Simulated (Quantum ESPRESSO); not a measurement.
# HfS2 (P-3m1): what a setting does to the phonons, part 7 of 8

Wanted: convergence of the phonon frequencies of HfS2 (P-3m1).

Quantum ESPRESSO 7.5; DFT LDA, scalar-relativistic, plane waves, PseudoDojo norm-conserving pseudopotentials.

So far. Step 35 (The series together: k divisions): The loosest runs are far off; in its optical modes the run next to the reference lies 1.43 cm⁻¹ from it. Step 45 (Linear response at Γ, ecutrho 696 Ry): The highest optical mode without the LO-TO term lies at 334.8 cm⁻¹, and the lowest at 154.7 cm⁻¹. The relaxed cell has a = 3.549, c = 5.675 Å (conventional setting).

## (51) Zone-centre response, conv_thr 1e-08 Ry

It starts from a fresh copy of the ground state of step 50.

File ph.in:

```
phonons
&inputph
   prefix = 'x'
   outdir = './tmp'
   fildyn = 's.dyn'
   tr2_ph = 1.0d-18
   epsil = .true.
/
0.000000000000 0.000000000000 0.000000000000
```

Command:

```sh
> OMP_NUM_THREADS=1 mpirun -n 8 ph.x -nk 8 -in ph.in > ph.out
```

Log:

```text
[banners, grids, parts of the stress and lines that vanish by symmetry left out]
[banner, memory and clock lines left out]
Program PHONON v.7.5

[...]
Exchange-correlation= PW
                           (   1   4   0   0   0   0   0)
[...]
kinetic-energy cut-off    =      58.0000  Ry
     charge density cut-off    =     232.0000  Ry
     convergence threshold     =      1.0E-18
[...]
Exchange-correlation= PW
                           (   1   4   0   0   0   0   0)
[...]
q = (   0.0000000   0.0000000   0.0000000 )
     13 Sym.Ops. (with q -> -q+G )
     G cutoff =  264.3990  (  24915 G-vectors)     FFT grid: ( 36, 36, 54)
     number of k points=    43
[...]
Mode symmetry, D_3d (-3m)  point group:
[...]
Dielectric constant
[...]
End of electric fields calculation
          Dielectric constant in cartesian axis
          (      12.754034167       0.000000002       0.000000000 )
          (       0.000000002      12.754034167       0.000000000 )
          (       0.000000000      -0.000000000       6.743026720 )
          Effective charges (d Force / dE) in cartesian axis without acoustic sum rule applied (asr)
           atom    1  Hf    Mean Z*:        5.41191
      Ex  (        7.04221       -0.00000       -0.00000 )
      Ey  (       -0.00000        7.04221        0.00000 )
      Ez  (        0.00000       -0.00000        2.15133 )
           atom    2  S     Mean Z*:       -2.74093
      Ex  (       -3.57100       -0.00000        0.00000 )
      Ey  (       -0.00000       -3.57100        0.00000 )
      Ez  (       -0.00000       -0.00000       -1.08079 )
           atom    3  S     Mean Z*:       -2.74093
      Ex  (       -3.57100       -0.00000        0.00000 )
      Ey  (       -0.00000       -3.57100       -0.00000 )
      Ez  (       -0.00000       -0.00000       -1.08079 )
          Effective charges Sum: Mean:       -0.06995
[...]
Effective charges (d Force / dE) in cartesian axis with asr applied:
           atom    1  Hf    Mean Z*:        5.43523
[...]
atom    2  S     Mean Z*:       -2.71761
[...]
atom    3  S     Mean Z*:       -2.71761
[...]
Representation #   1 mode #   1
[...]
End of self-consistent calculation
     Convergence has been achieved
     Representation #   2 modes #   2   3

     Self-consistent Calculation
```

Elapsed: 74 s, on 8 MPI ranks of Arm Neoverse V2, shared host.

The run was cut off at its time limit.

## (52) Self-consistent run for the response, conv_thr 1e-10 Ry

File scf.in:

```
&control
   calculation = 'scf'
   prefix = 'x'
   outdir = './tmp'
   pseudo_dir = './pseudo'
   tprnfor = .true.
   tstress = .true.
/
&system
   ibrav = 0
   nat = 3
   ntyp = 2
   ecutwfc = 58.0
   occupations = 'fixed'
   nbnd = 14
/
&electrons
   conv_thr = 1.0d-10
   mixing_beta = 0.7
   electron_maxstep = 100
/
ATOMIC_SPECIES
 Hf    178.4900  Hf.upf
 S      32.0600  S.upf
CELL_PARAMETERS angstrom
     3.549497893    0.000000000    0.000000000
    -1.774748947    3.073955346    0.000000000
     0.000000000    0.000000000    5.675294518
ATOMIC_POSITIONS crystal
 Hf     0.000000000   0.000000000   0.000000000
 S      0.666666667   0.333333333   0.745994870
 S      0.333333333   0.666666667   0.254005130
K_POINTS automatic
 9 9 4 0 0 0
```

Command:

```sh
> OMP_NUM_THREADS=1 mpirun -n 8 pw.x -nk 8 -in scf.in > scf.out
```

Log:

```text
[banners, grids, parts of the stress and lines that vanish by symmetry left out]
[banner, memory and clock lines left out]
Program PWSCF v.7.5

[...]
kinetic-energy cutoff     =      58.0000  Ry
     charge density cutoff     =     232.0000  Ry
     scf convergence threshold =      1.0E-10
[...]
Exchange-correlation= SLA  PW   NOGX NOGC
                           (   1   4   0   0   0   0   0)
[...]
12 Sym. Ops., with inversion, found
[...]
number of k points=    43
[...]
End of self-consistent calculation
[...]
highest occupied, lowest unoccupied level (ev):     8.2765    8.9310
!    total energy              =    -157.48292663 Ry
[...]
convergence has been achieved in  13 iterations
[...]
atom    1 type  1   force =     0.00000000   -0.00000000    0.00000000
     atom    2 type  2   force =     0.00000000    0.00000000    0.00000535
     atom    3 type  2   force =     0.00000000    0.00000000   -0.00000535
     Total force =     0.000008     Total SCF correction =     0.000014
[...]
total   stress  (Ry/bohr**3)                   (kbar)     P=       -0.08
[...]
XML data file, charge density, pseudopotentials, collected wavefunctions
```

Elapsed: 7.3 s, on 8 MPI ranks.

## (53) Linear response at Γ, conv_thr 1e-10 Ry

It starts from a fresh copy of the ground state of step 52.

ph.in is that of step 51.

Command:

```sh
> OMP_NUM_THREADS=1 mpirun -n 8 ph.x -nk 8 -in ph.in > ph.out
```

Log:

```text
[banners, grids, parts of the stress and lines that vanish by symmetry left out]
[banner, memory and clock lines left out]
Program PHONON v.7.5

[...]
Exchange-correlation= PW
                           (   1   4   0   0   0   0   0)
[...]
kinetic-energy cut-off    =      58.0000  Ry
     charge density cut-off    =     232.0000  Ry
     convergence threshold     =      1.0E-18
[...]
Exchange-correlation= PW
                           (   1   4   0   0   0   0   0)
[...]
q = (   0.0000000   0.0000000   0.0000000 )
     13 Sym.Ops. (with q -> -q+G )
     G cutoff =  264.3990  (  24915 G-vectors)     FFT grid: ( 36, 36, 54)
     number of k points=    43
[...]
Mode symmetry, D_3d (-3m)  point group:
[...]
Dielectric constant
[...]
End of electric fields calculation
          Dielectric constant in cartesian axis
          (      12.752790659       0.000000002       0.000000000 )
          (       0.000000002      12.752790659       0.000000000 )
          (      -0.000000000      -0.000000000       6.742770470 )
          Effective charges (d Force / dE) in cartesian axis without acoustic sum rule applied (asr)
           atom    1  Hf    Mean Z*:        5.41176
      Ex  (        7.04198       -0.00000        0.00000 )
      Ey  (       -0.00000        7.04198       -0.00000 )
      Ez  (        0.00000       -0.00000        2.15132 )
           atom    2  S     Mean Z*:       -2.74068
      Ex  (       -3.57065       -0.00000        0.00000 )
      Ey  (       -0.00000       -3.57065       -0.00000 )
      Ez  (        0.00000        0.00000       -1.08074 )
           atom    3  S     Mean Z*:       -2.74068
      Ex  (       -3.57065       -0.00000        0.00000 )
      Ey  (       -0.00000       -3.57065       -0.00000 )
      Ez  (        0.00000        0.00000       -1.08074 )
          Effective charges Sum: Mean:       -0.06961
[...]
Effective charges (d Force / dE) in cartesian axis with asr applied:
           atom    1  Hf    Mean Z*:        5.43496
[...]
atom    2  S     Mean Z*:       -2.71748
[...]
atom    3  S     Mean Z*:       -2.71748
[...]
Representation #   1 mode #   1
[...]
End of self-consistent calculation
     Convergence has been achieved
     Representation #   2 modes #   2   3
[...]
[... iterations left out ...]
      iter #   5   av.it.:  17.4
      thresh= 7.417E-08 alpha_mix =  0.700 |ddv_scf|^2 =  1.344E-14
```

The job ended after 92 s (8 MPI ranks).

The run was cut off at its time limit.

## (54) Self-consistent run for the response, conv_thr 1e-12 Ry

Changes to scf.in since step 52:

```diff
@@ -17,3 +17,3 @@
 &electrons
-   conv_thr = 1.0d-10
+   conv_thr = 1.0d-12
    mixing_beta = 0.7
```

Command:

```sh
> OMP_NUM_THREADS=1 mpirun -n 8 pw.x -nk 8 -in scf.in > scf.out
```

Log:

```text
[banners, grids, parts of the stress and lines that vanish by symmetry left out]
[banner, memory and clock lines left out]
Program PWSCF v.7.5

[...]
kinetic-energy cutoff     =      58.0000  Ry
     charge density cutoff     =     232.0000  Ry
     scf convergence threshold =      1.0E-12
[...]
Exchange-correlation= SLA  PW   NOGX NOGC
                           (   1   4   0   0   0   0   0)
[...]
12 Sym. Ops., with inversion, found
[...]
number of k points=    43
[...]
End of self-consistent calculation
[...]
highest occupied, lowest unoccupied level (ev):     8.2765    8.9310
!    total energy              =    -157.48292663 Ry
[...]
convergence has been achieved in  15 iterations
[...]
atom    1 type  1   force =    -0.00000000    0.00000000    0.00000000
     atom    2 type  2   force =    -0.00000000   -0.00000000    0.00000613
     atom    3 type  2   force =     0.00000000    0.00000000   -0.00000613
     Total force =     0.000009     Total SCF correction =     0.000003
[...]
total   stress  (Ry/bohr**3)                   (kbar)     P=       -0.08
[...]
XML data file, charge density, pseudopotentials, collected wavefunctions
```

The job ended after 8.2 s (8 MPI ranks).

## (55) Linear response at Γ, conv_thr 1e-12 Ry

It starts from a fresh copy of the ground state of step 54.

ph.in is that of step 53.

Command:

```sh
> OMP_NUM_THREADS=1 mpirun -n 8 ph.x -nk 8 -in ph.in > ph.out
```

Log:

```text
[banners, grids, parts of the stress and lines that vanish by symmetry left out]
[banner, memory and clock lines left out]
Program PHONON v.7.5

[...]
Exchange-correlation= PW
                           (   1   4   0   0   0   0   0)
[...]
kinetic-energy cut-off    =      58.0000  Ry
     charge density cut-off    =     232.0000  Ry
     convergence threshold     =      1.0E-18
[...]
Exchange-correlation= PW
                           (   1   4   0   0   0   0   0)
[...]
q = (   0.0000000   0.0000000   0.0000000 )
     13 Sym.Ops. (with q -> -q+G )
     G cutoff =  264.3990  (  24915 G-vectors)     FFT grid: ( 36, 36, 54)
     number of k points=    43
[...]
Mode symmetry, D_3d (-3m)  point group:
[...]
Dielectric constant
[...]
End of electric fields calculation
          Dielectric constant in cartesian axis
          (      12.752952646       0.000000002       0.000000000 )
          (       0.000000002      12.752952647       0.000000000 )
          (       0.000000000       0.000000000       6.742802205 )
          Effective charges (d Force / dE) in cartesian axis without acoustic sum rule applied (asr)
           atom    1  Hf    Mean Z*:        5.41178
      Ex  (        7.04200       -0.00000        0.00000 )
      Ey  (       -0.00000        7.04200       -0.00000 )
      Ez  (       -0.00000       -0.00000        2.15132 )
           atom    2  S     Mean Z*:       -2.74071
      Ex  (       -3.57070       -0.00000        0.00000 )
      Ey  (       -0.00000       -3.57070        0.00000 )
      Ez  (        0.00000        0.00000       -1.08074 )
           atom    3  S     Mean Z*:       -2.74071
      Ex  (       -3.57070       -0.00000        0.00000 )
      Ey  (       -0.00000       -3.57070        0.00000 )
      Ez  (        0.00000        0.00000       -1.08074 )
          Effective charges Sum: Mean:       -0.06965
[...]
Effective charges (d Force / dE) in cartesian axis with asr applied:
           atom    1  Hf    Mean Z*:        5.43499
[...]
atom    2  S     Mean Z*:       -2.71750
[...]
atom    3  S     Mean Z*:       -2.71750
[...]
Representation #   1 mode #   1
[...]
End of self-consistent calculation
     Convergence has been achieved
     Representation #   2 modes #   2   3
[...]
End of self-consistent calculation
     Convergence has been achieved
     Representation #   3 mode #   4
[...]
End of self-consistent calculation
     Convergence has been achieved
     Representation #   4 mode #   5
[...]
End of self-consistent calculation
     Convergence has been achieved
     Representation #   5 modes #   6   7

     Self-consistent Calculation
```

The job ended after 2.2 min (8 MPI ranks).

The run was cut off at its time limit.

## (56) Zone-centre response, tr2_ph 1e-08

tr2_ph bounds the squared change of the induced potential; errors in the frequencies go with its root.

It starts from a fresh copy of the ground state of step 54.

Changes to ph.in since step 55:

```diff
@@ -5,3 +5,3 @@
    fildyn = 's.dyn'
-   tr2_ph = 1.0d-18
+   tr2_ph = 1.0d-08
    epsil = .true.
```

Log:

```text
[banners, grids, parts of the stress and lines that vanish by symmetry left out]
[banner, memory and clock lines left out]
Program PHONON v.7.5

[...]
Exchange-correlation= PW
                           (   1   4   0   0   0   0   0)
[...]
kinetic-energy cut-off    =      58.0000  Ry
     charge density cut-off    =     232.0000  Ry
     convergence threshold     =      1.0E-08
[...]
Exchange-correlation= PW
                           (   1   4   0   0   0   0   0)
[...]
q = (   0.0000000   0.0000000   0.0000000 )
     13 Sym.Ops. (with q -> -q+G )
     G cutoff =  264.3990  (  24915 G-vectors)     FFT grid: ( 36, 36, 54)
     number of k points=    43
[...]
Mode symmetry, D_3d (-3m)  point group:
[...]
Dielectric constant
[...]
iter #   1   av.it.:  10.0
      thresh= 1.000E-02 alpha_mix =  0.700 |ddv_scf|^2 =  6.509E-06
```

Wall time 15 s (8 MPI ranks).

The run was cut off at its time limit.

## (57) Linear response at Γ, tr2_ph 1e-10

It starts from a fresh copy of the ground state of step 54.

Changes to ph.in since step 56:

```diff
@@ -5,3 +5,3 @@
    fildyn = 's.dyn'
-   tr2_ph = 1.0d-08
+   tr2_ph = 1.0d-10
    epsil = .true.
```

Log:

```text
[banners, grids, parts of the stress and lines that vanish by symmetry left out]
[banner, memory and clock lines left out]
Program PHONON v.7.5

[...]
Exchange-correlation= PW
                           (   1   4   0   0   0   0   0)
[...]
kinetic-energy cut-off    =      58.0000  Ry
     charge density cut-off    =     232.0000  Ry
     convergence threshold     =      1.0E-10
[...]
Exchange-correlation= PW
                           (   1   4   0   0   0   0   0)
[...]
q = (   0.0000000   0.0000000   0.0000000 )
     13 Sym.Ops. (with q -> -q+G )
     G cutoff =  264.3990  (  24915 G-vectors)     FFT grid: ( 36, 36, 54)
     number of k points=    43
[...]
Mode symmetry, D_3d (-3m)  point group:
[...]
Dielectric constant
[...]
iter #   1   av.it.:  10.0
      thresh= 1.000E-02 alpha_mix =  0.700 |ddv_scf|^2 =  6.509E-06
```

Elapsed: 16 s, on 8 MPI ranks.

The run was cut off at its time limit.

## (58) Zone-centre response, tr2_ph 1e-12

It starts from a fresh copy of the ground state of step 54.

Changes to ph.in since step 57:

```diff
@@ -5,3 +5,3 @@
    fildyn = 's.dyn'
-   tr2_ph = 1.0d-10
+   tr2_ph = 1.0d-12
    epsil = .true.
```

Log:

```text
[banners, grids, parts of the stress and lines that vanish by symmetry left out]
[banner, memory and clock lines left out]
Program PHONON v.7.5

[...]
Exchange-correlation= PW
                           (   1   4   0   0   0   0   0)
[...]
kinetic-energy cut-off    =      58.0000  Ry
     charge density cut-off    =     232.0000  Ry
     convergence threshold     =      1.0E-12
[...]
Exchange-correlation= PW
                           (   1   4   0   0   0   0   0)
[...]
q = (   0.0000000   0.0000000   0.0000000 )
     13 Sym.Ops. (with q -> -q+G )
     G cutoff =  264.3990  (  24915 G-vectors)     FFT grid: ( 36, 36, 54)
     number of k points=    43
[...]
Mode symmetry, D_3d (-3m)  point group:
[...]
Dielectric constant
[...]
iter #   1   av.it.:  10.0
      thresh= 1.000E-02 alpha_mix =  0.700 |ddv_scf|^2 =  6.509E-06
```

It took 17 s on 8 MPI ranks.

The run was cut off at its time limit.

## (59) Zone-centre response, tr2_ph 1e-14

It starts from a fresh copy of the ground state of step 54.

Changes to ph.in since step 58:

```diff
@@ -5,3 +5,3 @@
    fildyn = 's.dyn'
-   tr2_ph = 1.0d-12
+   tr2_ph = 1.0d-14
    epsil = .true.
```

Log:

```text
[banners, grids, parts of the stress and lines that vanish by symmetry left out]
[banner, memory and clock lines left out]
Program PHONON v.7.5

[...]
Exchange-correlation= PW
                           (   1   4   0   0   0   0   0)
[...]
kinetic-energy cut-off    =      58.0000  Ry
     charge density cut-off    =     232.0000  Ry
     convergence threshold     =      1.0E-14
[...]
Exchange-correlation= PW
                           (   1   4   0   0   0   0   0)
[...]
q = (   0.0000000   0.0000000   0.0000000 )
     13 Sym.Ops. (with q -> -q+G )
     G cutoff =  264.3990  (  24915 G-vectors)     FFT grid: ( 36, 36, 54)
     number of k points=    43
[...]
Mode symmetry, D_3d (-3m)  point group:
[...]
Dielectric constant
[...]
iter #   2   av.it.:  15.7
      thresh= 2.551E-04 alpha_mix =  0.700 |ddv_scf|^2 =  1.371E-05
```

Run time: 18 s. Hardware: 8 MPI ranks.

The run was cut off at its time limit.

[end of part 7 of 8]

[Host names and launcher messages were left out of these logs when they were recorded.]

[Logs are printed without paths, hosts, clocks, repeated set-up lines and the standing remarks that a program may print on its own settings, such as how far it seeks lower states.]

[Hosts, paths, dates, database ids (printed as entryN), source tags and the programs' standing remarks are cut or masked in the printed files.]
